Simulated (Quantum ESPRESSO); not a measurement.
# Near-edge structure at the O K edge of RbHO (P2_1/m)

What does one-electron theory with a core hole give for the O K edge of RbHO (P2_1/m)?

Main program and level: Quantum ESPRESSO 7.5; X-ray absorption near-edge structure, plane-wave PAW PBEsol, one-electron final states by a Lanczos continued fraction.

Most raw output is cut from this account.

## 1. Starting point

Symmetry: P2_1/m, No. 11, monoclinic system. Conventional cell: a = 4.172 Å, b = 4.156 Å, c = 5.952 Å, α = 90.00°, β = 104.16°, γ = 90.00°. Rb has 4 H at 2.78 to 3.17 Å and 6 O at 2.78 to 3.31 Å nearest. O has 3 H at 0.97 to 2.76 Å and 6 Rb at 2.78 to 3.31 Å nearest. Nearest to H lie 3 O at 0.97 to 2.76 Å and 2 H at 2.26 Å and 4 Rb at 2.78 to 3.17 Å. Farther neighbours and most contacts between anions are not listed.

## 2. The field without a hole

A plain self-consistent run shows whether there is a gap, which decides the set-up of the core-hole run.

The PAW data sets are made with ld1.x, with reconstruction data.

The input, scf.in:

```
&control
   calculation='scf', prefix='x', pseudo_dir='../pp', outdir='tmp', tprnfor=.true.
/
&system
   ibrav=0, nat=6, ntyp=4, nbnd=20
   ecutwfc=50, ecutrho=360
   occupations='smearing', smearing='mv', degauss=0.015
/
&electrons
   conv_thr=6.0e-08, electron_maxstep=120
   mixing_beta=0.5
/
ATOMIC_SPECIES
Rb 1.0 Rb.pbesol-spn-kjpaw.UPF
O3 1.0 O.pbesol-n-kjpaw.UPF
O 1.0 O.pbesol-n-kjpaw.UPF
H 1.0 H.pbesol-n-kjpaw.UPF
CELL_PARAMETERS angstrom
  4.17235912 0.00000000 0.00000000
  0.00000000 4.15620205 0.00000000
  -1.45568187 0.00000000 5.77172594
ATOMIC_POSITIONS crystal
Rb   0.82666324 0.75000000 0.71171869
Rb   0.17333676 0.25000000 0.28828131
O3   0.67095847 0.75000000 0.23010741
O    0.32904153 0.25000000 0.76989259
H    0.52215110 0.75000000 0.07765031
H    0.47784890 0.25000000 0.92234969
K_POINTS automatic
7 7 5 0 0 0
```

Started as:

```sh
$ OMP_NUM_THREADS=1 mpirun --oversubscribe --bind-to none -np 4 pw.x -nk 4 -in scf.in > scf.out
```

The job ended after 52 s (4 MPI ranks of Intel Xeon Platinum 8259CL at 2.50GHz (Skylake/Cascade Lake), shared host; peak memory 0.2 GiB; 3.4 min of CPU time).

Absorbing atoms carry a label of their own (element plus a letter or digit), as the spectrum program needs them as separate species.

The mesh shows a gap of 3.17 eV, so the hole is first treated in a charged cell, without the excited electron.

## 3. Spectrum without a core hole, O atom 3

Without a hole the spectrum is the empty density of states of the right symmetry on the absorber, weighted by matrix elements. It needs only the small cell and serves as the baseline.

The absorber has 1 H at 0.97 Å, 1 Rb at 2.78 Å, 4 Rb at 2.91 to 3.02 Å and 1 Rb at 3.31 Å (7-fold, site symmetry m).

The input, xspectra.in:

```
&input_xspectra
   calculation='xanes_dipole', edge='K'
   prefix='x', outdir='tmp', xiabs=2, xe0=4.901
   xonly_plot=.false., x_save_file='xanes.sav'
   xniter=3000, xcheck_conv=20, xerror=0.005
   xcoordcrys=.false., xepsilon(1)=1, xepsilon(2)=0, xepsilon(3)=0
/
&plot
   xnepoint=413, xemin=-10, xemax=45, terminator=.true., cut_occ_states=.true.
   xgamma=0.4
/
&pseudos
   filecore='../O.wfc'
/
&cut_occ
   cut_desmooth=0.1, cut_stepl=0.05, cut_stepu=0.05, cut_ierror=1e-5
/
6 6 4 0 0 0
```

Started as:

```sh
$ OMP_NUM_THREADS=1 mpirun --oversubscribe --bind-to none -np 4 xspectra.x -nk 4 -in xspectra.in > xspectra.out
```

Wall time 2.5 min (4 MPI ranks); peak memory 0.14 GiB; 9.8 min of CPU time.

The O K spectrum, O atom 3, no core hole (energy from the lowest empty level; intensity scaled to a mean of 1 over the first 20 eV; the points at xe0, where the cut of filled states can leave a spike, are interpolated; polarised curves are means over the symmetry-equivalent atoms):

```tsv
E (eV)	isotropic	ε ∥ x	ε ∥ y	ε ∥ z
-2.0	0.04	0.04	0.04	0.05
-1.5	0.05	0.04	0.04	0.06
-1.0	0.06	0.05	0.05	0.08
-0.5	0.08	0.07	0.07	0.10
0.0	0.11	0.10	0.09	0.15
0.5	0.19	0.15	0.16	0.26
1.0	0.31	0.24	0.25	0.44
1.5	0.50	0.38	0.39	0.74
2.0	0.88	0.64	0.68	1.32
2.5	1.25	1.01	1.00	1.76
3.0	1.50	1.56	1.32	1.63
3.5	1.52	1.59	1.45	1.53
4.0	1.12	1.09	1.11	1.17
4.5	0.94	0.91	0.88	1.03
5.0	1.11	1.15	1.05	1.13
5.5	1.36	1.47	1.32	1.29
6.0	1.40	1.38	1.31	1.52
6.5	1.60	1.43	1.63	1.73
7.0	1.34	1.14	1.46	1.43
7.5	1.26	1.18	1.35	1.25
8.0	1.38	1.55	1.25	1.34
8.5	1.27	1.46	0.93	1.43
9.0	1.19	1.20	0.80	1.57
9.5	1.02	1.00	0.57	1.48
10.0	0.95	0.96	0.59	1.32
10.5	0.95	0.86	0.71	1.29
11.0	0.95	0.77	0.76	1.32
11.5	0.85	0.63	0.78	1.14
12.0	0.83	0.61	0.77	1.12
12.5	0.83	0.66	0.75	1.08
13.0	0.76	0.64	0.59	1.06
13.5	0.75	0.60	0.57	1.09
14.0	0.72	0.56	0.66	0.93
14.5	0.80	0.68	0.81	0.91
15.0	1.00	1.04	0.92	1.04
15.5	1.22	1.34	1.27	1.06
16.0	1.36	1.47	1.41	1.19
16.5	1.16	1.24	1.02	1.21
17.0	1.08	1.07	0.90	1.27
17.5	1.04	0.98	0.78	1.35
18.0	0.90	0.80	0.69	1.21
18.5	0.82	0.73	0.66	1.08
19.0	0.77	0.68	0.70	0.94
19.5	0.74	0.73	0.62	0.89
20.0	0.72	0.69	0.65	0.82
20.5	0.74	0.69	0.67	0.85
21.0	0.77	0.62	0.73	0.94
21.5	0.76	0.64	0.70	0.93
22.0	0.76	0.66	0.75	0.87
22.5	0.80	0.77	0.77	0.86
23.0	0.80	0.80	0.78	0.80
23.5	0.77	0.77	0.75	0.79
24.0	0.73	0.72	0.70	0.77
24.5	0.73	0.69	0.72	0.77
25.0	0.77	0.73	0.82	0.76
25.5	0.73	0.68	0.80	0.72
26.0	0.71	0.71	0.70	0.72
26.5	0.75	0.75	0.73	0.77
27.0	0.73	0.74	0.70	0.76
27.5	0.75	0.73	0.73	0.77
28.0	0.69	0.71	0.68	0.67
28.5	0.66	0.68	0.64	0.67
29.0	0.70	0.71	0.70	0.68
29.5	0.70	0.76	0.73	0.62
30.0	0.64	0.71	0.67	0.54
30.5	0.58	0.65	0.57	0.52
31.0	0.53	0.59	0.48	0.53
31.5	0.57	0.59	0.56	0.55
32.0	0.58	0.62	0.57	0.55
```

Main maxima below 24 eV (height): 3.2 eV (1.58), 6.4 eV (1.60), 8.0 eV (1.38), 10.8 eV (0.97), 15.9 eV (1.39) and 22.7 eV (0.81). A K edge sees empty p states on the absorber.

## 4. Another broadening

The final state's lifetime shortens with energy, so measured features broaden above the edge; the saved Lanczos coefficients are redrawn with a width that grows.

The input, xspectra_plot.in:

```
&input_xspectra
   calculation='xanes_dipole', edge='K'
   prefix='x', outdir='tmp', xiabs=2, xe0=4.901
   xonly_plot=.true., x_save_file='xanes.sav'
   xniter=3000, xcheck_conv=20, xerror=0.005
   xcoordcrys=.false., xepsilon(1)=1, xepsilon(2)=0, xepsilon(3)=0
/
&plot
   xnepoint=413, xemin=-10, xemax=45, terminator=.true., cut_occ_states=.true.
   gamma_mode='variable', gamma_energy(1)=4, gamma_energy(2)=25, gamma_value(1)=0.3, gamma_value(2)=2.5
/
&pseudos
   filecore='../O.wfc'
/
&cut_occ
   cut_desmooth=0.1, cut_stepl=0.05, cut_stepu=0.05, cut_ierror=1e-5
/
6 6 4 0 0 0
```

Started as:

```sh
$ OMP_NUM_THREADS=1 xspectra.x -in xspectra_plot.in > xspectra_plot.out
```

Run time: 8.6 s. Hardware: 1 MPI rank; peak memory 0.05 GiB.

With a Lorentzian half width 0.3 eV up to 4 eV, rising linearly to 2.5 eV at 25 eV (counted from xe0, 1.6 eV below the zero used here), the maxima are 3.2 eV (1.65), 6.4 eV (1.45) and 15.9 eV (1.01).

## 5. Supercell without a hole, the energy reference

The photon energy needs a difference of total energies, so the cell and mesh of the coming hole run are first run without a hole.

The input, scf.in:

```
&control
   calculation='scf', prefix='x', pseudo_dir='../pp', outdir='tmp', tprnfor=.true.
/
&system
   ibrav=0, nat=12, ntyp=3, nbnd=36
   ecutwfc=50, ecutrho=360
   occupations='fixed'
/
&electrons
   conv_thr=1.2e-07, electron_maxstep=120
   mixing_beta=0.5
/
ATOMIC_SPECIES
Rb 1.0 Rb.pbesol-spn-kjpaw.UPF
O 1.0 O.pbesol-n-kjpaw.UPF
H 1.0 H.pbesol-n-kjpaw.UPF
CELL_PARAMETERS angstrom
  -4.17235912 4.15620205 0.00000000
  -4.17235912 -4.15620205 0.00000000
  2.71667724 0.00000000 5.77172594
ATOMIC_POSITIONS crystal
Rb   0.31752772 0.56752772 0.71171869
Rb   0.81752773 0.06752772 0.71171869
Rb   0.18247227 0.93247227 0.28828131
Rb   0.68247227 0.43247228 0.28828131
O    0.15457447 0.40457447 0.23010741
O    0.65457447 0.90457447 0.23010741
O    0.34542553 0.09542553 0.76989259
O    0.84542553 0.59542553 0.76989259
H    0.15274961 0.40274961 0.07765031
H    0.65274961 0.90274961 0.07765031
H    0.34725039 0.09725040 0.92234969
H    0.84725039 0.59725039 0.92234969
K_POINTS automatic
3 3 3 0 0 0
```

Started as:

```sh
$ OMP_NUM_THREADS=1 mpirun --oversubscribe --bind-to none -np 4 pw.x -nk 4 -in scf.in > scf.out
```

It took 66 s on 4 MPI ranks; peak memory 0.32 GiB.

Reference energy: -332527.387 eV with the cores included.

## 6. The atom with a core hole

The final state has one core electron fewer, so a PAW data set is made for an atom with that hole.

The input, O.pbesol-n-kjpaw-1sch.ld1.in:

```
&input
   title='O', zed=8., rel=1, iswitch=3, dft='PBESOL',
   config='1s1 2s2 2p5'
/
&inputp
   file_pseudopw='O.pbesol-n-kjpaw-1sch.UPF', author='',
   lpaw=.true.,
   pseudotype=3,
   lloc=-1,
   rcloc=1.1,
   which_augfun='PSQ',
   rmatch_augfun_nc=.true.,
   nlcc=.true.,
   new_core_ps=.true.,
   rcore=0.7,
   tm=.true.,
   zval=7,
   lgipaw_reconstruction=.true., use_paw_as_gipaw=.true.
/
4
2S  1  0  2.00  0.00  1.00  1.30  0.0
2S  1  0  0.00  1.00  1.00  1.30  0.0
2P  2  1  5.00  0.00  0.90  1.35  0.0
2P  2  1  0.00  0.05  0.90  1.35  0.0
```

Started as:

```sh
$ ld1.x < O.pbesol-n-kjpaw-1sch.ld1.in > O.pbesol-n-kjpaw-1sch.ld1.out
```

Wall time 0.88 s (1 MPI rank); peak memory 0.12 GiB.

Removing the core electron and adding it to the valence shell costs the free atom 532.9 eV.

## 7. Supercell with FCH, O atom 3

The holes are 5.9 Å apart. The excited electron is left out and a uniform background balances the charge.

Changes to scf.in since step 5:

```diff
@@ -4,5 +4,6 @@
 &system
-   ibrav=0, nat=12, ntyp=3, nbnd=36
+   ibrav=0, nat=12, ntyp=4, nbnd=36
    ecutwfc=50, ecutrho=360
    occupations='fixed'
+   tot_charge=1
 /
@@ -14,2 +15,3 @@
 Rb 1.0 Rb.pbesol-spn-kjpaw.UPF
+O0 1.0 O.pbesol-n-kjpaw-1sch.UPF
 O 1.0 O.pbesol-n-kjpaw.UPF
@@ -25,3 +27,3 @@
 Rb   0.68247227 0.43247228 0.28828131
-O    0.15457447 0.40457447 0.23010741
+O0   0.15457447 0.40457447 0.23010741
 O    0.65457447 0.90457447 0.23010741
```

Started as:

```sh
$ OMP_NUM_THREADS=1 mpirun --oversubscribe --bind-to none -np 4 pw.x -nk 4 -in scf.in > scf.out
```

Elapsed: 53 s, on 4 MPI ranks; peak memory 0.32 GiB.

Energy with the hole: -331996.738 eV, cores included.

## 8. Spectrum with FCH, O atom 3

The Lanczos recursion gives the spectrum without computing empty bands; each polarisation needs a run of its own on the full k mesh. xe0 is set between filled and empty states, and states below it are cut. The file of filecore holds the core orbital, taken from the hole-free data set.

Changes to xspectra.in since step 3:

```diff
@@ -2,3 +2,3 @@
    calculation='xanes_dipole', edge='K'
-   prefix='x', outdir='tmp', xiabs=2, xe0=4.901
+   prefix='x', outdir='tmp', xiabs=2, xe0=4.9388
    xonly_plot=.false., x_save_file='xanes.sav'
@@ -17,2 +17,2 @@
 /
-6 6 4 0 0 0
+4 4 4 0 0 0
```

xspectra_1.in, as its differences from xspectra.in of step 8:

```diff
@@ -5,3 +5,3 @@
    xniter=3000, xcheck_conv=20, xerror=0.005
-   xcoordcrys=.false., xepsilon(1)=1, xepsilon(2)=0, xepsilon(3)=0
+   xcoordcrys=.false., xepsilon(1)=0, xepsilon(2)=1, xepsilon(3)=0
 /
```

xspectra_2.in, as its differences from xspectra_1.in of step 8:

```diff
@@ -5,3 +5,3 @@
    xniter=3000, xcheck_conv=20, xerror=0.005
-   xcoordcrys=.false., xepsilon(1)=0, xepsilon(2)=1, xepsilon(3)=0
+   xcoordcrys=.false., xepsilon(1)=0, xepsilon(2)=0, xepsilon(3)=1
 /
```

Started as:

```sh
$ OMP_NUM_THREADS=1 mpirun --oversubscribe --bind-to none -np 4 xspectra.x -nk 4 -in xspectra.in > xspectra.out
```

Run time: 3.8 min. Hardware: 4 MPI ranks; peak memory 0.24 GiB.

The O K spectrum, O atom 3, full core hole (charged cell) (energy from the lowest empty level; intensity scaled to a mean of 1 over the first 20 eV; the points at xe0, where the cut of filled states can leave a spike, are interpolated; polarised curves are means over the symmetry-equivalent atoms):

```tsv
E (eV)	isotropic	ε ∥ x	ε ∥ y	ε ∥ z
-2.0	0.07	0.05	0.03	0.12
-1.0	0.12	0.08	0.04	0.23
0.0	0.35	0.22	0.08	0.74
1.0	1.60	0.92	0.17	3.70
2.0	0.94	0.71	0.49	1.63
3.0	1.48	1.50	1.41	1.53
4.0	1.25	1.13	1.14	1.48
5.0	1.08	1.04	0.83	1.38
6.0	1.50	1.40	1.32	1.76
7.0	1.12	0.99	1.10	1.27
8.0	1.12	1.16	0.68	1.53
9.0	1.03	0.90	0.54	1.64
10.0	0.72	0.67	0.47	1.04
11.0	0.76	0.65	0.76	0.88
12.0	0.75	0.57	0.82	0.85
13.0	0.78	0.72	0.74	0.89
14.0	0.79	0.78	0.77	0.82
15.0	1.06	1.05	1.04	1.08
16.0	1.15	1.24	1.06	1.16
17.0	0.88	0.85	0.74	1.05
18.0	0.74	0.66	0.64	0.92
19.0	0.68	0.63	0.66	0.76
20.0	0.72	0.72	0.69	0.76
21.0	0.71	0.63	0.73	0.76
22.0	0.77	0.74	0.79	0.79
23.0	0.78	0.82	0.85	0.66
24.0	0.76	0.82	0.81	0.64
25.0	0.76	0.72	0.81	0.74
26.0	0.67	0.65	0.71	0.65
27.0	0.69	0.73	0.66	0.68
28.0	0.66	0.65	0.64	0.68
29.0	0.61	0.65	0.59	0.60
30.0	0.57	0.63	0.59	0.50
31.0	0.51	0.53	0.47	0.54
32.0	0.52	0.53	0.50	0.53
```

Main maxima below 24 eV (height): 1.2 eV (1.79), 3.2 eV (1.50), 5.8 eV (1.55), 8.4 eV (1.24), 12.7 eV (0.85) and 16.0 eV (1.15). 

The hole costs E(hole) − E(ground) = 530.65 eV, and the lowest empty level of the hole cell lies at 6.18 eV, which puts the zero at 536.83 eV. One term is added: -8.91 eV, since the hole is spin-paired here and a spin-polarised one costs that much less in the free atom (computed apart). The photon energy is then 527.92 eV. The functional and the charged cell's background leave an error in such absolute values: in the free atom PBEsol prices this hole 2.1 eV below PBE (computed apart), and PBE is itself good to a few eV.

## 9. Another broadening

Changes to xspectra_plot.in since step 4:

```diff
@@ -2,3 +2,3 @@
    calculation='xanes_dipole', edge='K'
-   prefix='x', outdir='tmp', xiabs=2, xe0=4.901
+   prefix='x', outdir='tmp', xiabs=2, xe0=4.9388
    xonly_plot=.true., x_save_file='xanes.sav'
@@ -17,2 +17,2 @@
 /
-6 6 4 0 0 0
+4 4 4 0 0 0
```

Started as:

```sh
$ OMP_NUM_THREADS=1 xspectra.x -in xspectra_plot.in > xspectra_plot.out
```

Elapsed: 4.7 s, on 1 MPI rank; peak memory 0.05 GiB.

With a Lorentzian half width 0.3 eV up to 4 eV, rising linearly to 2.5 eV at 25 eV (counted from xe0, 1.2 eV below the zero used here), the maxima are 1.2 eV (2.14), 3.2 eV (1.56), 5.7 eV (1.40) and 15.6 eV (0.92).

## 10. Spectrum with FCH, other settings, O atom 3

A test of how far the spectrum depends on this setting.

Changed against the first core-hole run: Lanczos tolerance from 0.005 to 0.1.

Changes to xspectra.in since step 8:

```diff
@@ -4,3 +4,3 @@
    xonly_plot=.false., x_save_file='xanes.sav'
-   xniter=3000, xcheck_conv=20, xerror=0.005
+   xniter=3000, xcheck_conv=20, xerror=0.1
    xcoordcrys=.false., xepsilon(1)=1, xepsilon(2)=0, xepsilon(3)=0
```

Started as:

```sh
$ OMP_NUM_THREADS=1 mpirun --oversubscribe --bind-to none -np 4 xspectra.x -nk 4 -in xspectra.in > xspectra.out
```

Elapsed: 63 s, on 4 MPI ranks; peak memory 0.24 GiB.

These settings depart from the first run's and aren't meant as converged.

The scaled spectrum changes by 13 % r.m.s. The highest intensity below 16 eV goes from 1.2 eV (1.79) to 1.4 eV (1.65).

```tsv
E (eV)	first run	this run
-2.0	0.07	0.07
-0.5	0.18	0.24
1.0	1.60	1.25
2.5	1.37	1.25
4.0	1.25	1.30
5.5	1.42	1.22
7.0	1.12	1.20
8.5	1.22	1.09
10.0	0.72	0.84
11.5	0.80	0.69
13.0	0.78	0.78
14.5	0.88	0.96
16.0	1.15	1.05
17.5	0.81	0.85
19.0	0.68	0.71
20.5	0.72	0.69
22.0	0.77	0.72
23.5	0.75	0.78
25.0	0.76	0.79
26.5	0.63	0.70
28.0	0.66	0.63
29.5	0.61	0.56
31.0	0.51	0.54
```

## 11. Cell without a hole, the energy reference

The cell and mesh change for the next run, so it gets a reference energy of its own.

The input, scf.in:

```
&control
   calculation='scf', prefix='x', pseudo_dir='../pp', outdir='tmp', tprnfor=.true.
/
&system
   ibrav=0, nat=6, ntyp=3, nbnd=20
   ecutwfc=50, ecutrho=360
   occupations='fixed'
/
&electrons
   conv_thr=6.0e-08, electron_maxstep=120
   mixing_beta=0.5
/
ATOMIC_SPECIES
Rb 1.0 Rb.pbesol-spn-kjpaw.UPF
O 1.0 O.pbesol-n-kjpaw.UPF
H 1.0 H.pbesol-n-kjpaw.UPF
CELL_PARAMETERS angstrom
  0.00000000 -4.15620205 0.00000000
  -4.17235912 0.00000000 0.00000000
  1.45568187 0.00000000 -5.77172594
ATOMIC_POSITIONS crystal
Rb   0.25000000 0.17333676 0.28828131
Rb   0.75000000 0.82666324 0.71171869
O    0.25000000 0.32904153 0.76989259
O    0.75000000 0.67095847 0.23010741
H    0.25000000 0.47784890 0.92234969
H    0.75000000 0.52215110 0.07765031
K_POINTS automatic
4 5 3 0 0 0
```

Started as:

```sh
$ OMP_NUM_THREADS=1 mpirun --oversubscribe --bind-to none -np 4 pw.x -nk 4 -in scf.in > scf.out
```

Elapsed: 29 s, on 4 MPI ranks; peak memory 0.18 GiB.

## 12. Cell with FCH, O atom 3

A smaller cell brings the holes closer; here they are 4.2 Å apart.

Changed against the first core-hole run: supercell atoms from 12 to 6.

Changes to scf.in since step 11:

```diff
@@ -4,5 +4,6 @@
 &system
-   ibrav=0, nat=6, ntyp=3, nbnd=20
+   ibrav=0, nat=6, ntyp=4, nbnd=20
    ecutwfc=50, ecutrho=360
    occupations='fixed'
+   tot_charge=1
 /
@@ -14,2 +15,3 @@
 Rb 1.0 Rb.pbesol-spn-kjpaw.UPF
+O0 1.0 O.pbesol-n-kjpaw-1sch.UPF
 O 1.0 O.pbesol-n-kjpaw.UPF
@@ -23,3 +25,3 @@
 Rb   0.75000000 0.82666324 0.71171869
-O    0.25000000 0.32904153 0.76989259
+O0   0.25000000 0.32904153 0.76989259
 O    0.75000000 0.67095847 0.23010741
```

Wall time 26 s (4 MPI ranks); peak memory 0.18 GiB; 1.7 min of CPU time.

## 13. Spectrum with FCH, O atom 3

Changed against the first core-hole run: supercell atoms from 12 to 6.

The input, xspectra.in:

```
&input_xspectra
   calculation='xanes_dipole', edge='K'
   prefix='x', outdir='tmp', xiabs=2, xe0=5.1258
   xonly_plot=.false., x_save_file='xanes.sav'
   xniter=3000, xcheck_conv=20, xerror=0.005
   xcoordcrys=.false., xepsilon(1)=1, xepsilon(2)=0, xepsilon(3)=0
/
&plot
   xnepoint=413, xemin=-10, xemax=45, terminator=.true., cut_occ_states=.true.
   xgamma=0.4
/
&pseudos
   filecore='../O.wfc'
/
&cut_occ
   cut_desmooth=0.1, cut_stepl=0.05, cut_stepu=0.05, cut_ierror=1e-5
/
6 6 4 0 0 0
```

Started as:

```sh
$ OMP_NUM_THREADS=1 mpirun --oversubscribe --bind-to none -np 4 xspectra.x -nk 4 -in xspectra.in > xspectra.out
```

Run time: 2 min. Hardware: 4 MPI ranks; peak memory 0.14 GiB; 8 min of CPU time.

These settings depart from the first run's and aren't meant as converged.

The scaled spectrum changes by 18 % r.m.s. Another feature, at 6.1 eV (1.71), becomes the highest below 16 eV; the one at 1.2 eV (1.79) is now at 1.8 eV (1.67).

```tsv
E (eV)	first run	this run
-2.0	0.07	0.06
-0.5	0.18	0.13
1.0	1.60	0.76
2.5	1.37	1.19
4.0	1.25	1.17
5.5	1.42	1.43
7.0	1.12	1.07
8.5	1.22	1.13
10.0	0.72	0.83
11.5	0.80	0.78
13.0	0.78	0.81
14.5	0.88	0.93
16.0	1.15	1.17
17.5	0.81	0.82
19.0	0.68	0.72
20.5	0.72	0.72
22.0	0.77	0.77
23.5	0.75	0.76
25.0	0.76	0.78
26.5	0.63	0.72
28.0	0.66	0.71
29.5	0.61	0.60
31.0	0.51	0.48
```

(Part 1 of 2 ends here.)

[Logs are printed without paths, hosts, clocks, repeated set-up lines and the standing remarks that a program may print on its own settings, such as how far it seeks lower states.]

[Hosts, paths, dates, database ids (printed as entryN), source tags and the programs' standing remarks are cut or masked in the printed files.]

[Lists of maxima count a maximum above −3 eV only where it reaches 4 % of the highest in the window and stands out from its surroundings by 2 % of it (1.5 % where it reaches 55 %); shoulders and weaker maxima are passed over, and of the rest the first, up to two pre-edge ones and the few strongest are named.]
